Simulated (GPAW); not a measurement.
**Optical spectrum of TePb, level by level**

How far do the settings move the optical read-outs of TePb?

Method: DFT, PBE, plane-wave PAW (GPAW data sets), scalar-relativistic, RPA, optical limit, in GPAW 26.7.0.

### 1. Set-up

It takes space group Fm-3m (No. 225, cubic). Conventional cell: a = 6.462 Å, b = 6.462 Å, c = 6.462 Å, α = 90.00°, β = 90.00°, γ = 90.00°. Pb has 6 Te at 3.23 Å nearest. Nearest to Te lie 6 Pb at 3.23 Å. Farther neighbours and most contacts between anions are not listed.

### 2. Ground state

First the ground state: is it a metal or has it a gap?

This step: DFT, PBE, plane-wave PAW (GPAW data sets), scalar-relativistic, ground state (GPAW 26.7.0).

The input, gs.py:

```python
from ase import Atoms
from ase.dft.bandgap import bandgap
from gpaw import GPAW, PW, FermiDirac

atoms = Atoms(['Pb', 'Te'],
              cell=[[0.000000000000, 3.231000000000, 3.231000000000],
                    [3.231000000000, 0.000000000000, 3.231000000000],
                    [3.231000000000, 3.231000000000, 0.000000000000]],
              scaled_positions=[[0.000000000000, 0.000000000000, 0.000000000000],
                                [0.500000000000, 0.500000000000, 0.500000000000]],
              pbc=[True, True, True])
atoms.calc = GPAW(mode=PW(500), xc='PBE', kpts={'size': (6, 6, 6), 'gamma': True},
                  occupations=FermiDirac(0.05), maxiter=150, txt='gs.txt')
print('energy (eV)', atoms.get_potential_energy())
print('Fermi level (eV)', atoms.calc.get_fermi_level())
print('valence electrons', atoms.calc.get_number_of_electrons())
print('gap (eV)', bandgap(atoms.calc, output=None)[0])
print('direct gap (eV)', bandgap(atoms.calc, direct=True, output=None)[0])
atoms.calc.write('gs.gpw')
```

Launch:

```
$ OMP_NUM_THREADS=1 python gs.py
```

Numbers of over 12 decimals in the logs are rounded to 6 here.

Output:

```text
__  _  _
 | _ |_)|_||  |
 |__||  | ||/\| - 26.7.0

Versions:
  Python: 3.12.14
  ASE:    3.29.0
  Numpy:  2.5.5
  Scipy:  1.18.1
  Libxc:  7.0.0

Input parameters:
  mode=PW(ecut=500.0),
  kpts=MonkhorstPack(size=(6, 6, 6), gamma=True),
  maxiter=150,
  occupations=Occupations(name='fermi-dirac', width=0.05, fixmagmom=False),
  xc=XC(name='PBE')

Diagonalizing LCAO Hamiltonian
Converting LCAO to pw mode

[...]
|          2 |       -11.037 |     2.000 |
|          3 |       -11.037 |     2.000 |
[...]
|         11 |         9.720 |     0.000 |
|         12 |         9.720 |     0.000 |

Gap: 0.692 eV
Transition (v -> c):
  (s=0, k=15, n=9, [0.50, 0.50, 0.50]) -> (s=0, k=15, n=10, [0.50, 0.50, 0.50])
No difference between direct/indirect transitions

--- standard output ---
energy (eV) -7.794937
Fermi level (eV) 6.043580
valence electrons 20.0
gap (eV) 0.692173
direct gap (eV) 0.692173
[key lines of the parts left out:]
Converged in 8 steps
Free energy:      -7.794952
dipole moment: (-27.310990, -27.310990, -27.310990)  # |e|*Ang
```

Wall time 7.1 s (1 thread of Arm Neoverse V1, shared host); peak memory 0.14 GiB.

Read-outs, printed or worked out from the files:

```
energy                 : -7.795 eV
Fermi energy           : 6.044 eV
gap on the k-mesh      : 0.6922 eV
direct gap on the mesh : 0.6922 eV
electrons              : 20
```

There is a gap, 0.69 eV on this mesh (points off the mesh can give less), so no carriers' term is needed.

### 3. Bands for the response

The response needs many more empty bands than the density does.

This step: DFT, PBE, plane-wave PAW (GPAW data sets), scalar-relativistic, bands at fixed density (GPAW 26.7.0).

The input, nscf.py:

```python
from ase.dft.bandgap import bandgap
from gpaw import GPAW, FermiDirac

calc = GPAW('gs.gpw').fixed_density(kpts={'size': (9, 9, 9), 'gamma': True}, nbands=49, convergence={'bands': 43},
                                    occupations=FermiDirac(0.001), txt='nscf.txt')
print('gap (eV)', bandgap(calc, output=None)[0])
print('direct gap (eV)', bandgap(calc, direct=True, output=None)[0])
print('top band over the Fermi level (eV)', min(calc.get_eigenvalues(kpt=k)[42] for k in range(len(calc.get_ibz_k_points()))) - calc.get_fermi_level())
calc.write('full.gpw', mode='all')
```

Launch:

```
$ OMP_NUM_THREADS=1 python nscf.py
```

Output:

```text
Diagonalizing LCAO Hamiltonian
Converting LCAO to pw mode
convergence criteria:
- Maximum integral of absolute [eigenst]ate change: 4e-08 eV^2 / valence electron
maximum number of iterations: 150

SCF iterations
|iter     |      energy | eigst |  dens |
|iter:   1||             | +3.75 |       |
|iter:   2||             | +2.40 |       |
|iter:   3||             | +1.52 |       |
[...]
|iter:  13||             | -6.28 |       |
|iter:  14||             | -6.92 |       |
|iter:  15||             | -7.44c|       |
SCF steps: 15
  __  _  _
 | _ |_)|_||  |
 |__||  | ||/\| - 26.7.0

Versions:
  Python: 3.12.14
  ASE:    3.29.0
  Numpy:  2.5.5
  Scipy:  1.18.1
  Libxc:  7.0.0

Input parameters:
  mode=PW(ecut=500.0),
  convergence={'bands': 43},
  gpts=array([24, 24, 24]),
  kpts=MonkhorstPack(size=(9, 9, 9), gamma=True),
  maxiter=150,
  nbands=49,
  occupations=Occupations(name='fermi-dirac', width=0.001, fixmagmom=False),
  parallel={},
  xc=XC(name='PBE')

--- standard output ---
gap (eV) 0.875650
direct gap (eV) 0.875650
top band over the Fermi level (eV) 27.946041
```

Run time: 78 s. Hardware: 1 thread; peak memory 0.21 GiB.

Numbers from this step:

| Property | Result |
| --- | --- |
| gap on the k-mesh | 0.8757 eV |
| direct gap on the mesh | 0.8757 eV |

### 4. Dielectric function, RPA

Local fields let the induced charge screen the field inside the cell, which as a rule lowers ε, most along directions where the density is uneven.

This step: DFT, PBE, plane-wave PAW (GPAW data sets), scalar-relativistic, RPA, optical limit (GPAW 26.7.0).

The input, df.py:

```python
from gpaw.response.df import DielectricFunction

df = DielectricFunction('full.gpw', frequencies={'type': 'nonlinear', 'domega0': 0.03, 'omega2': 8},
                        ecut=60,
                        eta=0.2,
                        nbands=43,
                        txt='df.txt')
for direction in ['x']:
    df.get_dielectric_function(xc='RPA', direction=direction, filename=f'df_{direction}.csv')
```

Launch:

```
$ OMP_NUM_THREADS=1 python df.py
```

Output:

```text
Using integrator: PointIntegrator
NonLinearFrequencyDescriptor(from 0.000 to 48.339 eV, 461 points)
Nonperiodic BCs:  [False False False]
Using integrator: PointIntegrator
NonLinearFrequencyDescriptor(from 0.000 to 48.339 eV, 461 points)
Nonperiodic BCs:  [False False False]

Calculating chi0 body with:
    Ground state adapter containing:
    Number of spins: 1
    Number of kpoints: 729
    Number of irreducible kpoints: 35
    Number of completely occupied states: 10
    Number of partially occupied states: 10

    Linear response parametrization:
    q_c: [0.0, 0.0, 0.0]
[...]
Calculating chi0 optical extensions with:
    Ground state adapter containing:
    Number of spins: 1
    Number of kpoints: 729
    Number of irreducible kpoints: 35
    Number of completely occupied states: 10
    Number of partially occupied states: 10

    Linear response parametrization:
    Number of frequency points: 461
    Planewave cutoff: 60.0
    Number of bands: 43
    Number of planewaves: 65
    Broadening (eta): 0.2
Integrating chi0 head and wings.

Symmetries of q_c:
    Direct symmetries (Uq -> q): 48
    Indirect symmetries (TUq -> q): 0
In total 48 allowed symmetries.

35 groups of equivalent kpoints. 95.198903% reduction.

Integral kind: spectral function wings
```

Elapsed: 11 s, on 1 thread; peak memory 0.31 GiB.

Numbers from this step:

```
electronic dielectric constant ε∞, mean over x, y and z (by symmetry where fewer were run) : 26.82
centre of weight of the strongest loss peak in the window                                  : 14.22 eV
```

Sum at mesh points, not converged in k; values under the direct gap are tails of Lorentzian lines. Table of Im ε, E ∥ x by photon energy; read off at these points:

| photon energy (eV) | Im ε, E ∥ x |
| --- | --- |
| 0.00 | 0 |
| 0.50 | 1.66 |
| 1.00 | 6.46 |
| 1.50 | 25.0 |
| 1.91 | 55.6 |
| 2.00 | 53.3 |
| 2.50 | 31.3 |
| 3.00 | 12.3 |
| 3.50 | 7.79 |
| 4.00 | 4.34 |
| 4.50 | 3.19 |
| 5.00 | 2.17 |
| 5.50 | 2.35 |
| 6.00 | 2.98 |
| 6.50 | 3.08 |
| 7.00 | 3.66 |
| 7.50 | 3.06 |
| 8.00 | 2.14 |
| 8.50 | 1.61 |
| 9.00 | 1.58 |
| 9.50 | 1.17 |
| 10.00 | 1.34 |
| 10.50 | 1.06 |
| 11.00 | 1.05 |
| 11.50 | 0.779 |
| 12.00 | 0.745 |
| 12.50 | 0.618 |
| 13.00 | 0.505 |
| 13.50 | 0.579 |
| 14.00 | 0.385 |
| 14.50 | 0.369 |
| 15.00 | 0.339 |
| 15.50 | 0.325 |
| 16.00 | 0.350 |
| 16.50 | 0.345 |
| 17.00 | 0.327 |
| 17.50 | 0.354 |
| 18.00 | 0.466 |
| 18.50 | 0.522 |
| 19.00 | 0.400 |
| 19.50 | 0.418 |
| 20.00 | 0.359 |
| 20.50 | 0.409 |
| 21.00 | 0.398 |
| 21.50 | 0.345 |

The Im ε, E ∥ x has its highest peak at 1.91 eV. 

### 5. ALDA kernel

The adiabatic LDA kernel adds short-range exchange and correlation to the response; in crystals it binds no excitons.

This step: DFT, PBE, plane-wave PAW (GPAW data sets), scalar-relativistic, linear-response TDDFT with the ALDA kernel, optical limit (GPAW 26.7.0).

df.py, as its differences from that of step 4:

```diff
@@ -8,2 +8,2 @@
 for direction in ['x']:
-    df.get_dielectric_function(xc='RPA', direction=direction, filename=f'df_{direction}.csv')
+    df.get_dielectric_function(xc='ALDA', direction=direction, filename=f'df_{direction}.csv')
```

Launch:

```
$ OMP_NUM_THREADS=1 python df.py
```

Output:

```text
Using integrator: PointIntegrator
NonLinearFrequencyDescriptor(from 0.000 to 48.339 eV, 461 points)
Nonperiodic BCs:  [False False False]
Using integrator: PointIntegrator
NonLinearFrequencyDescriptor(from 0.000 to 48.339 eV, 461 points)
Nonperiodic BCs:  [False False False]

Calculating chi0 body with:
    Ground state adapter containing:
    Number of spins: 1
    Number of kpoints: 729
    Number of irreducible kpoints: 35
    Number of completely occupied states: 10
    Number of partially occupied states: 10

    Linear response parametrization:
    q_c: [0.0, 0.0, 0.0]
[...]
Calculating chi0 optical extensions with:
    Ground state adapter containing:
    Number of spins: 1
    Number of kpoints: 729
    Number of irreducible kpoints: 35
    Number of completely occupied states: 10
    Number of partially occupied states: 10

    Linear response parametrization:
    Number of frequency points: 461
    Planewave cutoff: 60.0
    Number of bands: 43
    Number of planewaves: 65
    Broadening (eta): 0.2
Integrating chi0 head and wings.

Symmetries of q_c:
    Direct symmetries (Uq -> q): 48
    Indirect symmetries (TUq -> q): 0
In total 48 allowed symmetries.

35 groups of equivalent kpoints. 95.198903% reduction.

Integral kind: spectral function wings
```

Wall time 14 s (1 thread); peak memory 0.88 GiB.

This step gave:

```
electronic dielectric constant ε∞, mean over x, y and z (by symmetry where fewer were run) : 27.98
centre of weight of the strongest loss peak in the window                                  : 14.37 eV
```

The runs together. The Im ε by photon energy; read off at these points:

| photon energy (eV) | base run | ALDA kernel |
| --- | --- | --- |
| 0.00 | 0 | 0 |
| 0.50 | 1.66 | 1.77 |
| 1.00 | 6.46 | 6.91 |
| 1.50 | 25.0 | 27.1 |
| 1.91 | 55.6 | 59.4 |
| 2.00 | 53.3 | 55.9 |
| 2.50 | 31.3 | 30.7 |
| 3.00 | 12.3 | 12.0 |
| 3.50 | 7.79 | 7.57 |
| 4.00 | 4.34 | 4.21 |
| 4.50 | 3.19 | 3.10 |
| 5.00 | 2.17 | 2.22 |
| 5.50 | 2.35 | 2.54 |
| 6.00 | 2.98 | 3.33 |
| 6.50 | 3.08 | 3.40 |
| 7.00 | 3.66 | 3.99 |
| 7.50 | 3.06 | 3.11 |
| 8.00 | 2.14 | 2.18 |
| 8.50 | 1.61 | 1.65 |
| 9.00 | 1.58 | 1.62 |
| 9.50 | 1.17 | 1.22 |
| 10.00 | 1.34 | 1.38 |
| 10.50 | 1.06 | 1.09 |
| 11.00 | 1.05 | 1.03 |
| 11.50 | 0.779 | 0.784 |
| 12.00 | 0.745 | 0.758 |
| 12.50 | 0.618 | 0.604 |
| 13.00 | 0.505 | 0.508 |
| 13.50 | 0.579 | 0.565 |
| 14.00 | 0.385 | 0.382 |
| 14.50 | 0.369 | 0.375 |
| 15.00 | 0.339 | 0.341 |
| 15.50 | 0.325 | 0.350 |
| 16.00 | 0.350 | 0.373 |
| 16.50 | 0.345 | 0.352 |
| 17.00 | 0.327 | 0.338 |
| 17.50 | 0.354 | 0.355 |
| 18.00 | 0.466 | 0.460 |
| 18.50 | 0.522 | 0.514 |
| 19.00 | 0.400 | 0.388 |
| 19.50 | 0.418 | 0.405 |
| 20.00 | 0.359 | 0.350 |
| 20.50 | 0.409 | 0.401 |
| 21.00 | 0.398 | 0.380 |
| 21.50 | 0.345 | 0.329 |

ε∞ goes from 26.8 to 28.0 and the centre of weight of the strongest loss peak goes from 14.2 to 14.4 eV, at about the same cost with the bands' step included (this step alone took 14 s, against 11 s).

The Im ε (base run) has its highest peak at 1.91 eV. 

### 6. Outcome

- electronic dielectric constant ε∞, mean over x, y and z (by symmetry where fewer were run) (RPA): 26.8
- centre of weight of the strongest loss peak in the window, first axis: 14.2 eV

In words: ε∞ moves in “ALDA kernel” (+4 %). On the mesh the gap is 0.88 eV and the least direct gap 0.88 eV. In the base spectrum excitons and phonon-assisted transitions are missing; PBE gaps are as a rule too small, which pulls the onset down and ε∞ up, while the missing spin-orbit coupling works the other way with such heavy atoms. Spin-orbit coupling is left out although heavy atoms are present. In the base run the sum runs over mesh points 0.19 Å⁻¹ apart with no interpolation, so peaks are partly noise of the mesh; over so small a direct gap single mesh points weigh heavily, so ε∞, n and their changes from run to run can be far off.

[Machine, clock and banner lines and Python warnings are left out of the logs.]

[Logs are printed without paths, hosts, clocks, repeated set-up lines and the standing remarks that a program may print on its own settings, such as how far it seeks lower states.]

[Hosts, paths, dates, database ids (printed as entryN), source tags and the programs' standing remarks are cut or masked in the printed files.]
